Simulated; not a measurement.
**MnPt3: parallel and opposed starts**

Aim: find out whether MnPt3 carries moments, and which collinear order costs least.

Main program and level: unnamed code; PBEsol; plane-wave spin-polarised DFT, collinear, PAW, self-consistent single point; PAW set soft_1.

## Step 1: The starting structure

The structure is cubic, space group Pm-3m (No. 221). The conventional cell has a = 3.900 Å, b = 3.900 Å, c = 3.900 Å, α = 90.00°, β = 90.00°, γ = 90.00°. Nearest to Mn lie 12 Pt at 2.76 Å. Nearest to Pt lie 4 Mn at 2.76 Å and 8 Pt at 2.76 Å. Farther neighbours are not listed.

## Step 2: Run 1 (ferro +)

The density is converged from the given moments; the state reached depends on that start.

All moments start parallel, the simplest order.

input.yaml reads:

```yaml
crystal:
  lattice:
    - [3.9, 0.0, 0.0]
    - [0.0, 3.9, 0.0]
    - [0.0, 0.0, 3.9]
  atoms:
    - { symbol: Mn, position: [0.0, 0.0, 0.0], spin: 3.5 }
    - { symbol: Pt, position: [0.0, 0.5, 0.5] }
    - { symbol: Pt, position: [0.5, 0.0, 0.5] }
    - { symbol: Pt, position: [0.5, 0.5, 0.0] }
magnetization:
  spin_polarized: true
kpoints:
  mp_grid: { grid: [10, 10, 10] }
hamiltonian:
  xc: pbesol
  pseudopotentials: { kind: paw, paw: { folder: soft_1 }, xc_functional: pbe }
scf:
  occupations: { method: fermi_dirac, width: 0.1 }
  lower_state_search: "off"
checkpoint:
  write: ground.run
  compress: false
  write_wavefunctions: false
  write_every: 100000
output:
  write_density: true
  write_potential: true
  elf: true
  volumetric_format: npy
```

Run with:

```bash
$ dft run input.yaml --threads 4 --pin off --max-ram 8192MiB --backend cpu --events-out ev --progress --plain --runs-dir out
```

Numbers of over 12 decimals in the logs are rounded to 6 here.

Log:

```text
Engine: dft, x86_64-unknown-linux-gnu
Pseudopotentials: kind: paw
Pseudopotential: Mn, paw, valence charge 15, recommended cutoff 420 eV (normal), soft_1/Mn.paw
Pseudopotential: Pt, paw, valence charge 18, recommended cutoff 420 eV (normal), soft_1/Pt.paw
Functional definition: PBEsol
  exchange = pbesol_x
  correlation = pbesol_c
Crystal: 4 atoms, lattice volume = 59.319 Å³
Basis set: ecut = 420 eV, 1189 PW (Γ)
Bands: 44, of which v1, the nominal top of the filled ones, is band 35 counted from 1 (34 counted from 0)
Symmetry: 48 space group operations
Space group: Pm-3m (ITA 221), of the structure as read, at distance tolerance 3.9e-5 Å
Magnetic group: BNS 221.92 (UNI 1594), of the structure as read, at distance tolerance 3.9e-5 Å
k-points: 56 of 1000
Non-local potential: Mn, projectors of the file, l = 0: 3, l = 1: 2, l = 2: 3, l = 3: 1
Non-local potential: Pt, projectors of the file, l = 0: 3, l = 1: 2, l = 2: 2, l = 3: 1
PAW form: soft (Blöchl's): semilocal exchange-correlation on the pseudo side does not see the compensation charge
PAW frozen core: Mn, regenerated for the run's functional, and the local potential with it (the file was generated under x = pbe(κ = 0.804, μ = 0.219515), c = pbe(β = 0.066725))
PAW frozen core: Pt, regenerated for the run's functional, and the local potential with it (the file was generated under x = pbe(κ = 0.804, μ = 0.219515), c = pbe(β = 0.066725))
PAW one-centre angular grid: Mn, 590 points (default); XC on 64 Gauss nodes
PAW one-centre angular grid: Pt, 590 points (default); XC on 64 Gauss nodes
Initial density: superposition of atomic densities (chi_scale 0.1, normalization cell, long waves kept (reshape's long-wave potential 0.00 eV rms))
Starting moments: Σ|m| = 3.5 μB on 1 of 4 sites
Initial wavefunctions: pseudopotential atomic-orbital guess
Functional: x = pbesol(κ = 0.804, μ = 0.123457), c = pbesol(β = 0.046)
SCF iter   1: F=—  HF=-41041.396990 eV  |F-HF|=—  |Δ(HF+E_count)|=         —  Δρ=3.58e-1 (↑1.39e-1 ↓3.58e-1)  dr2=1.97e2  dr2_m=8.23e0  M=1.199 μB ∫|m|=1.230 μB  β_m=0.30  ethr=3.10e-3  ⟨swp⟩=5.5  Hψ=15666  notcnv=0  defer=30
preconditioner: auto → Kerker (q_TF=auto, 2.798 Å⁻¹)  [metal: Δε(μ)=0.002 eV  Ē_g=8.495 eV  σ=0.100 eV  W_gap=0.01  n_scr=26 (ndim 8)  ℏωp=29.3 eV  f_vac=0.000  D(μ)=6.60/eV (n_scr^D=80)]
spin=Collinear: Kerker preconditioning applied to the charge; magnetization (m = ρ↑ − ρ↓) channel mixes plain (no charge-response kernel on spin).
SCF iter   2: F=—  HF=-41031.950851 eV  |F-HF|=—  |Δ(HF+E_count)|=    9.45e0  Δρ=1.98e-1 (↑1.98e-1 ↓9.77e-2)  dr2=4.44e1  dr2_m=1.41e0  M=2.879 μB ∫|m|=2.940 μB  β_m=0.30  ethr=3.10e-3  ⟨swp⟩=4.0  Hψ=11847  notcnv=0  defer=154
SCF iter   3: F=—  HF=-41026.785701 eV  |F-HF|=—  |Δ(HF+E_count)|=    5.17e0  Δρ=4.83e-2 (↑2.51e-2 ↓4.83e-2)  dr2=2.35e0  dr2_m=1.70e-1  M=3.958 μB ∫|m|=4.042 μB  β_m=0.30  ethr=3.10e-3  ⟨swp⟩=3.1  Hψ=10985  notcnv=0  defer=135
SCF iter   4: F=—  HF=-41026.518767 eV  |F-HF|=—  |Δ(HF+E_count)|=   2.67e-1  Δρ=5.99e-2 (↑5.99e-2 ↓1.46e-2)  dr2=2.89e0  dr2_m=3.89e-1  M=4.123 μB ∫|m|=4.219 μB  β_m=0.30  ethr=3.10e-3  ⟨swp⟩=2.7  Hψ=10317  notcnv=0  defer=142
SCF iter   5: F=—  HF=-41026.153656 eV  |F-HF|=—  |Δ(HF+E_count)|=   3.65e-1  Δρ=2.96e-2 (↑7.88e-3 ↓2.96e-2)  dr2=4.33e-1  dr2_m=1.39e-1  M=3.979 μB ∫|m|=4.110 μB  β_m=0.30  ethr=3.10e-3  ⟨swp⟩=2.3  Hψ=8567  notcnv=0  defer=134
SCF iter   6: F=—  HF=-41026.151253 eV  |F-HF|=—  |Δ(HF+E_count)|=   2.40e-3  Δρ=2.11e-2 (↑2.11e-2 ↓1.43e-2)  dr2=3.02e-2  dr2_m=1.68e-1  M=4.111 μB ∫|m|=4.252 μB  β_m=0.30  ethr=6.28e-4  ⟨swp⟩=2.0  Hψ=6925  notcnv=0  defer=139
SCF iter   7: F=—  HF=-41026.164809 eV  |F-HF|=—  |Δ(HF+E_count)|=   1.36e-2  Δρ=1.35e-2 (↑1.35e-2 ↓1.25e-2)  dr2=1.60e-3  dr2_m=9.17e-2  M=4.115 μB ∫|m|=4.268 μB  β_m=0.30  ethr=4.37e-5  ⟨swp⟩=2.0  Hψ=6960  notcnv=0  defer=138
Mixer restart at iter 7: flushing history
spin-set hold released at iteration 7 (the charge has settled, or the pull on large starting moments outlasts its swing): the magnetisation degrees of freedom join the quasi-Newton model from the next iteration; the mixer history was flushed
SCF iter   8: F=—  HF=-41026.174174 eV  |F-HF|=—  |Δ(HF+E_count)|=   9.36e-3  Δρ=1.05e-2 (↑1.05e-2 ↓9.73e-3)  dr2=9.56e-4  dr2_m=5.52e-2  M=4.133 μB ∫|m|=4.293 μB  β_m=0.62  ethr=2.32e-6  ⟨swp⟩=2.0  Hψ=6823  notcnv=0  defer=138
SCF iter   9: F=—  HF=-41026.188323 eV  |F-HF|=—  |Δ(HF+E_count)|=   1.41e-2  Δρ=1.17e-3 (↑1.17e-3 ↓3.31e-4)  dr2=8.75e-4  dr2_m=1.61e-4  M=4.192 μB ∫|m|=4.380 μB  β_m=0.68  ethr=1.39e-6  ⟨swp⟩=2.2  Hψ=9057  notcnv=0  defer=138
SCF iter  10: F=—  HF=-41026.188436 eV  |F-HF|=—  |Δ(HF+E_count)|=   1.13e-4  Δρ=1.15e-3 (↑1.15e-3 ↓5.91e-4)  dr2=1.88e-3  dr2_m=8.04e-5  M=4.188 μB ∫|m|=4.378 μB  β_m=0.52  ethr=1.27e-6  ⟨swp⟩=2.0  Hψ=8306  notcnv=0  defer=138
SCF iter  11: F=—  HF=-41026.188293 eV  |F-HF|=—  |Δ(HF+E_count)|=   1.43e-4  Δρ=4.65e-4 (↑4.65e-4 ↓2.70e-4)  dr2=3.53e-4  dr2_m=1.22e-5  M=4.190 μB ∫|m|=4.380 μB  β_m=0.76  ethr=1.27e-6  ⟨swp⟩=1.5  Hψ=5134  notcnv=0  defer=138
SCF iter  12: F=—  HF=-41026.188275 eV  |F-HF|=—  |Δ(HF+E_count)|=   1.78e-5  Δρ=2.13e-4 (↑2.13e-4 ↓1.25e-4)  dr2=8.03e-5  dr2_m=2.03e-6  M=4.191 μB ∫|m|=4.381 μB  β_m=0.74  ethr=5.12e-7  ⟨swp⟩=1.0  Hψ=4790  notcnv=0  defer=138
SCF iter  13: F=—  HF=-41026.188279 eV  |F-HF|=—  |Δ(HF+E_count)|=   4.21e-6  Δρ=1.19e-5 (↑8.53e-6 ↓1.19e-5)  dr2=1.53e-7  dr2_m=7.63e-9  M=4.192 μB ∫|m|=4.382 μB  β_m=0.87  ethr=1.16e-7  ⟨swp⟩=1.4  Hψ=4988  notcnv=0  defer=138
iter 14 met the thresholds in force, and the SCF goes on: an eigenvalue changes by 1.20 meV, over its tolerance of 0.50 meV (output.eigenvalues, Limitations)
SCF iter  14: F=-41026.188279 eV  HF=-41026.188279 eV  |F-HF|=4.20e-8  |Δ(HF+E_count)|=   3.52e-8  Δρ=7.11e-6 (↑7.11e-6 ↓4.58e-6)  dr2=5.53e-8  dr2_m=2.15e-9  M=4.192 μB ∫|m|=4.382 μB  β_m=0.93  ethr=1.45e-10  ⟨swp⟩=7.7  Hψ=14378  notcnv=0
SCF iter  15: F=-41026.188279 eV  HF=-41026.188279 eV  |F-HF|=1.53e-10  |Δ(HF+E_count)|=   5.97e-9  Δρ=5.34e-7 (↑4.63e-7 ↓5.34e-7)  dr2=4.99e-10  dr2_m=3.04e-11  M=4.192 μB ∫|m|=4.382 μB  ethr=8.02e-11  ⟨swp⟩=1.0  Hψ=10737  notcnv=0
SCF 1 converged in 15 iterations: F = -41026.188279 eV  dr2 = 4.99e-10
  greatest PAW one-centre occupation: 1.000 electrons in one spin orbital (limit 2), on the Mn atom at site 0 (counted from 0), in its partial waves of l = 1
SCF converged after 15 iterations
an eigenvalue changed by more than its tolerance at an iteration that met the thresholds in force, so the SCF went on 1 time: the last check found none over its tolerance
Magnetization: 4.1924 μB (36.5962 up, 32.4038 down)
Absolute magnetization: 4.3848 μB (∫|ρ↑−ρ↓|, with the PAW one-centre terms)
Spin contamination: 0.2500 ħ² per cell (⟨S²⟩ above its minimum at these occupations)
Per-site moments (μB) at R_I (Å): [(3.724538, 1.137558), (0.145841, 1.137558), (0.145841, 1.137558), (0.145841, 1.137558)]
Free energy (F): -41026.188279 eV
Harris-Foulkes:  -41026.188279 eV  (|F-HF|=1.53e-10)
Internal energy: -41026.076165 eV  (E = F + TS)
E sigma→0 (E₀):  -41026.132222 eV
Entropy (-TS):   -0.112114 eV (-28.028 meV/atom)
Fermi energy:    21.253796 eV
--- Per-component energies (eV) ---
  E_band       = -642.969878
  E_kinetic    = 2104.424852
  E_local      = -6380.407547  (includes V_loc(G=0)·N_el)
  E_nonlocal   = 1083.203040
  E_hartree    = 2405.963334
  E_xc         = -800.968898
  E_vxc        = -951.243159  (∫ρ·V_xc dr)
  E_paw        = -29336.770785  (= ΣΔE_a)
  E_vpaw       = -1310.878657  (= ΣTr[D̂ρ^β])
  E_aug_tail   = 0.003730  (compensation charges beyond the density's cutoff)
  E_ewald      = -10102.554636
  E_core_change = 1.030744  (= ΣΔE_core)
  E_smearing   = -0.112114  (= −TS)
  E_closure    = 0.000000  (closes the sum)
  Σ components = -41026.188279   (vs F -41026.188279, Δ=0.00e0)
--- Band table (eV; the first three rows and the last of 112) ---
  k-point 0 ↑: bands = [... 31 lower, 21.0714, 21.0714, 21.3628, 21.8254, 21.8254, 21.8254, 22.9492, 22.9492, ... 5 higher]
  k-point 1 ↑: bands = [... 31 lower, 20.8293, 21.0699, 21.2484, 21.3797, 21.3797, 21.8257, 22.3344, 23.7389, ... 5 higher]
  k-point 2 ↑: bands = [... 31 lower, 20.6292, 20.8986, 20.8986, 20.9786, 21.0267, 21.0665, 21.8266, 25.0008, ... 5 higher]
  k-point 55 ↓: bands = [... 31 lower, 20.8911, 21.5031, 21.5031, 21.5031, 23.1776, 23.1776, 23.1776, 23.5608, ... 5 higher]
```

The job ended after 3.5 s (4 threads of Intel Xeon 6975P-C (Granite Rapids), shared host; peak memory 0.51 GiB).

Site moment by atom:

| atom | site moment (μB) |
| --- | --- |
| Mn1 | 3.72 |
| Pt2 | 0.15 |
| Pt3 | 0.15 |
| Pt4 | 0.15 |

The run ends ferromagnetic, with moments up to 3.72 μB.

Spin density in the ac plane at fractional y = 0.000, with atoms of Mn and Pt within 0.2 Å of it.

Ten even steps from '_' (0.0 e/Å³) to '@' (7.2 e/Å³), each cell a mean:
```
##==..__________________..==
::..______________________..
____________________________
____________________________
____________________________
____________________________
____________________________
____________________________
____________________________
____________________________
____________________________
....______________________..
++--..__________________..==
@@++..__________________::##
```
Columns run along a (3.9 Å), rows up along c (3.9 Å). Atoms in or near the plane, at fractional coordinates: Mn at (0.00, 0.00), Pt at (0.50, 0.50).

Valence density in the ac plane at fractional y = 0.000, with atoms of Mn and Pt within 0.2 Å of it. It is the smooth field of the valence electrons, not physical close to the nuclei.

Ten even steps from '0' (0 e/Å³) to '9' (27 e/Å³), each cell a mean:
```
74100000000015
21000000000001
00000000000000
00000000000000
00000011100000
00000133210000
00000234310000
00000233310000
00000122100000
00000000000000
00000000000000
10000000000001
53000000000014
95100000000027
```
Columns run along a (3.9 Å), rows up along c (3.9 Å). Atoms in or near the plane, at fractional coordinates: Mn at (0.00, 0.00), Pt at (0.50, 0.50).

ELF in the ac plane at fractional y = 0.000, with atoms of Mn and Pt within 0.2 Å of it. It is the smooth field of the valence electrons, not physical close to the nuclei.

Ten even steps from '0' (0.13) to '9' (0.78), each cell a mean:
```
97400000000158
65200111110035
21012222221001
00022344432100
00123566653210
01124666664210
00125667664210
01125666664210
00124666653210
00123455432200
10012222222100
43101111110024
87300010100157
98410000000269
```
Columns run along a (3.9 Å), rows up along c (3.9 Å). Atoms in or near the plane, at fractional coordinates: Mn at (0.00, 0.00), Pt at (0.50, 0.50).

## Step 3: Start 2: antiferro q=(1/2,1/2,1/2) +−

Wavevectors q are in fractions of the reciprocal vectors of the first cell as typed.

Now an order with opposed moments, at the same cutoff and smearing.

This order needs a doubled cell of 8 atoms.

input.yaml, the sections that differ from step 2:

```yaml
crystal:
  lattice:
    - [7.8, 0.0, 0.0]
    - [3.9, 3.9, 0.0]
    - [3.9, 0.0, 3.9]
  atoms:
    - { symbol: Mn, position: [0.0, 0.0, 0.0], spin: 3.5 }
    - { symbol: Mn, position: [0.5, 0.0, 0.0], spin: -3.5 }
    - { symbol: Pt, position: [0.5, 0.5, 0.5] }
    - { symbol: Pt, position: [0.0, 0.5, 0.5] }
    - { symbol: Pt, position: [0.0, 0.0, 0.5] }
    - { symbol: Pt, position: [0.5, 0.0, 0.5] }
    - { symbol: Pt, position: [0.0, 0.5, 0.0] }
    - { symbol: Pt, position: [0.5, 0.5, 0.0] }
kpoints:
  mp_grid: { grid: [5, 10, 10] }
# magnetization, hamiltonian, scf, checkpoint: as in step 2
# output: removed
```

Log:

```text
[...]
Crystal: 8 atoms, lattice volume = 118.638 Å³
Basis set: ecut = 420 eV, 2277 PW (Γ)
Bands: 87, of which v1, the nominal top of the filled ones, is band 69 counted from 1 (68 counted from 0)
[... 1 set-up line left out ...]
[...]
k-points: 28 of 500
[...]
Starting moments: Σ|m| = 7 μB on 2 of 8 sites
Starting magnetic order: antiferromagnet; a translation exchanges its spin sublattices: spin-degenerate at every k-point
[...]
SCF iter   1: F=—  HF=-82082.887323 eV  |F-HF|=—  |Δ(HF+E_count)|=         —  Δρ=2.70e-1 (↑2.70e-1 ↓2.70e-1)  dr2=3.92e2  dr2_m=1.60e1  M=0.000 μB ∫|m|=2.095 μB  β_m=0.30  ethr=3.10e-3  ⟨swp⟩=4.6  Hψ=7335  notcnv=0  defer=69
[...]
SCF iter  13: F=-82052.045497 eV  HF=-82052.045497 eV  |F-HF|=2.79e-9  |Δ(HF+E_count)|=   1.05e-8  Δρ=1.39e-6 (↑1.39e-6 ↓1.39e-6)  dr2=3.66e-9  dr2_m=1.39e-9  M=0.000 μB ∫|m|=7.906 μB  ethr=7.25e-11  ⟨swp⟩=2.0  Hψ=4185  notcnv=0
SCF 1 converged in 13 iterations: F = -82052.045497 eV  dr2 = 3.66e-9
[...]
SCF converged after 13 iterations
Magnetization: 0.0000 μB (69.0000 up, 69.0000 down)
Absolute magnetization: 7.9311 μB (∫|ρ↑−ρ↓|, with the PAW one-centre terms)
[...]
Per-site moments (μB) at R_I (Å): [(3.683855, 1.137558), (-3.683855, 1.137558), (3.0678180412940867e-16, 1.137558), (-3.2312909002516343e-16, 1.137558), (-2.3457111710162404e-16, 1.137558), (2.3354606165165853e-16, 1.137558), (-1.0960827591740892e-15, 1.137558), (1.0828829947707722e-15, 1.137558)]
Free energy (F): -82052.045497 eV
[...]
Internal energy: -82051.759881 eV  (E = F + TS)
E sigma→0 (E₀):  -82051.902689 eV
Entropy (-TS):   -0.285616 eV (-35.702 meV/atom)
Fermi energy:    21.286098 eV
[...]
```

Wall time 3 s (4 threads); peak memory 0.78 GiB.

Site moment by atom:

| atom | site moment (μB) |
| --- | --- |
| Mn1 | 3.68 |
| Mn2 | -3.68 |
| Pt3 | 0.00 |
| Pt4 | 0.00 |
| Pt5 | 0.00 |
| Pt6 | 0.00 |
| Pt7 | 0.00 |
| Pt8 | 0.00 |

The run ends antiferromagnetic, with moments up to 3.68 μB, 41.4 meV an atom above the first run in free energy.

## Step 4: Order 3, typed as antiferro q=(0,1/2,1/2) +−

A self-consistent run from these starting moments shows which magnetic state they lead to.

The cell is doubled to 8 atoms to hold this order.

This run holds the same structure in another cell (a 7.800 → 3.900 Å, b 5.515 → 7.800 Å, α 60.0 → 45.0°, β 45.0 → 90.0°, γ 45.0 → 90.0°).

input.yaml, the sections that differ from step 3:

```yaml
crystal:
  lattice:
    - [3.9, 0.0, 0.0]
    - [0.0, 7.8, 0.0]
    - [0.0, 3.9, 3.9]
  atoms:
    - { symbol: Mn, position: [0.0, 0.0, 0.0], spin: 3.5 }
    - { symbol: Mn, position: [0.0, 0.5, 0.0], spin: -3.5 }
    - { symbol: Pt, position: [0.0, 0.0, 0.5] }
    - { symbol: Pt, position: [0.0, 0.5, 0.5] }
    - { symbol: Pt, position: [0.5, 0.75, 0.5] }
    - { symbol: Pt, position: [0.5, 0.25, 0.5] }
    - { symbol: Pt, position: [0.5, 0.25, 0.0] }
    - { symbol: Pt, position: [0.5, 0.75, 0.0] }
kpoints:
  mp_grid: { grid: [10, 5, 10] }
# magnetization, hamiltonian, scf, checkpoint: as in step 3
```

Log:

```text
[...]
Crystal: 8 atoms, lattice volume = 118.638 Å³
Basis set: ecut = 420 eV, 2321 PW (Γ)
Bands: 87, of which v1, the nominal top of the filled ones, is band 69 counted from 1 (68 counted from 0)
Symmetry: 16 space group operations
[...]
k-points: 72 of 500
[...]
Starting moments: Σ|m| = 7 μB on 2 of 8 sites
[...]
Free energy (F): -82052.338070 eV
[...]
Internal energy: -82052.109362 eV  (E = F + TS)
E sigma→0 (E₀):  -82052.223716 eV
Entropy (-TS):   -0.228709 eV (-28.589 meV/atom)
Fermi energy:    21.276087 eV
[...]
[key lines of the parts left out:]
SCF converged after 13 iterations
Magnetization: 0.0000 μB (69.0000 up, 69.0000 down)
```

It took 7.4 s on 4 threads; peak memory 1.1 GiB; 28 s of CPU time.

Site moment by atom:

| atom | site moment (μB) |
| --- | --- |
| Mn1 | 3.70 |
| Mn2 | -3.70 |
| Pt3 | 0.00 |
| Pt4 | 0.00 |
| Pt5 | 0.00 |
| Pt6 | 0.00 |
| Pt7 | 0.00 |
| Pt8 | 0.00 |

The run ends antiferromagnetic, with moments up to 3.70 μB, 4.81 meV an atom above the first run in free energy.

## Step 5: Start 4: antiferro q=(0,0,1/2) +−

The cell is doubled to 8 atoms to hold this order.

This run holds the same structure in another cell (b 7.800 → 3.900 Å, c 5.515 → 7.800 Å, α 45.0 → 90.0°).

input.yaml, the sections that differ from step 4:

```yaml
crystal:
  lattice:
    - [3.9, 0.0, 0.0]
    - [0.0, 3.9, 0.0]
    - [0.0, 0.0, 7.8]
  atoms:
    - { symbol: Mn, position: [0.0, 0.0, 0.0], spin: 3.5 }
    - { symbol: Mn, position: [0.0, 0.0, 0.5], spin: -3.5 }
    - { symbol: Pt, position: [0.0, 0.5, 0.25] }
    - { symbol: Pt, position: [0.0, 0.5, 0.75] }
    - { symbol: Pt, position: [0.5, 0.0, 0.25] }
    - { symbol: Pt, position: [0.5, 0.0, 0.75] }
    - { symbol: Pt, position: [0.5, 0.5, 0.0] }
    - { symbol: Pt, position: [0.5, 0.5, 0.5] }
kpoints:
  mp_grid: { grid: [10, 10, 5] }
# magnetization, hamiltonian, scf, checkpoint: as in step 4
```

Log:

```text
[...]
Crystal: 8 atoms, lattice volume = 118.638 Å³
Basis set: ecut = 420 eV, 2355 PW (Γ)
Bands: 87, of which v1, the nominal top of the filled ones, is band 69 counted from 1 (68 counted from 0)
[... 1 set-up line left out ...]
[...]
k-points: 63 of 500
[...]
Starting moments: Σ|m| = 7 μB on 2 of 8 sites
[...]
Free energy (F): -82052.329598 eV
[...]
Internal energy: -82052.080780 eV  (E = F + TS)
E sigma→0 (E₀):  -82052.205189 eV
Entropy (-TS):   -0.248818 eV (-31.102 meV/atom)
Fermi energy:    21.276203 eV
[...]
[key lines of the parts left out:]
SCF converged after 14 iterations
Magnetization: 0.0000 μB (69.0000 up, 69.0000 down)
```

It took 7 s on 4 threads; peak memory 1 GiB.

The run ends antiferromagnetic, with moments up to 3.70 μB, 5.87 meV an atom above the first run in free energy.

## Step 6: Ranking

Lowest of the starts tried; no proof of the ground state. Ranking, by row:

| typed order | final state | order kept | energy over the lowest (meV an atom) | energy (meV a magnetic atom) | largest moment (μB) | net moment (μB a cell) | atoms |
| --- | --- | --- | --- | --- | --- | --- | --- |
| ferro + | ferromagnetic | yes | 0 | 0 | 3.725 | 4.192 | 4 |
| antiferro q=(0,1/2,1/2) +- | antiferromagnetic | yes | 4.811 | 19.24 | 3.7 | 0 | 8 |
| antiferro q=(0,0,1/2) +- | antiferromagnetic | yes | 5.87 | 23.48 | 3.699 | 0 | 8 |
| antiferro q=(1/2,1/2,1/2) +- | antiferromagnetic | yes | 41.38 | 165.5 | 3.684 | 0 | 8 |

## Step 7: Do the couplings give these energies?

Couplings from a run on the lowest state (constrained moments), for some of the shells:

| pair | distance (Å) | mean J (meV) | range within the shell (meV) |
| --- | --- | --- | --- |
| Mn–Mn | 3.90 | 8.80 | 0 |
| Mn–Mn | 5.52 | -2.22 | 0 |
| Mn–Mn | 6.75 | 2.06 | 0 |
| Mn–Mn | 7.80 | -0.996 | 0 |
| Mn–Mn | 8.72 | 0.0803 | 0 |
| Mn–Mn | 9.55 | 0.103 | 0 |

With E = −Σ J e·e over ordered pairs, summed pair by pair out to 11.03 Å, the orders cost (meV a magnetic atom):

| typed order | self-consistent | from the couplings |
| --- | --- | --- |
| ferro + | 0.0 | 0.0 |
| antiferro q=(0,1/2,1/2) +- | 19.2 | 40.7 |
| antiferro q=(0,0,1/2) +- | 23.5 | 37.2 |
| antiferro q=(1/2,1/2,1/2) +- | 165.5 | 142.4 |

## Step 8: Results

```json
{"lowest state found": "ferromagnetic (typed ferro +)", "largest site moment in that state": "3.72 μB", "net moment a cell in that state": "4.19 μB", "next state": "antiferromagnetic, 19.2 meV a magnetic atom higher"}
```

What this shows: Of the runs that finished, the ferromagnetic state from the start «ferro +» lies lowest, with moments up to 3.72 μB, 19 meV a magnetic atom below the next, an antiferromagnetic state. The moments on Mn change by no more than 2 % between the orders, so they keep their size. The couplings rank the orders otherwise than the self-consistent runs; why was not tested.

Caveats: Only free energies at a smearing of 0.1 eV are compared; with states at the Fermi level the differences shift at zero width. Only the starts of this study were tried, which is no proof of the ground state: further patterns and wavevectors are not in the ranking. The cell is a database entry; whether it is the phase that this substance takes at low temperature was not checked, so the results belong to this structure alone. The program's own search for lower states was off in the run that this rests on.

[Logs and program files are shortened in this print: banners, set-up blocks, solver, clock and traceback lines can be left out without a mark of their own.]

[Logs are printed without paths, hosts, clocks, repeated set-up lines and the standing remarks that a program may print on its own settings, such as how far it seeks lower states.]

[Hosts, paths, dates, database ids (printed as entryN), source tags and the programs' standing remarks are cut or masked in the printed files.]

[Where a cell is said to come from a database of computed structures, the database is the Materials Project.]
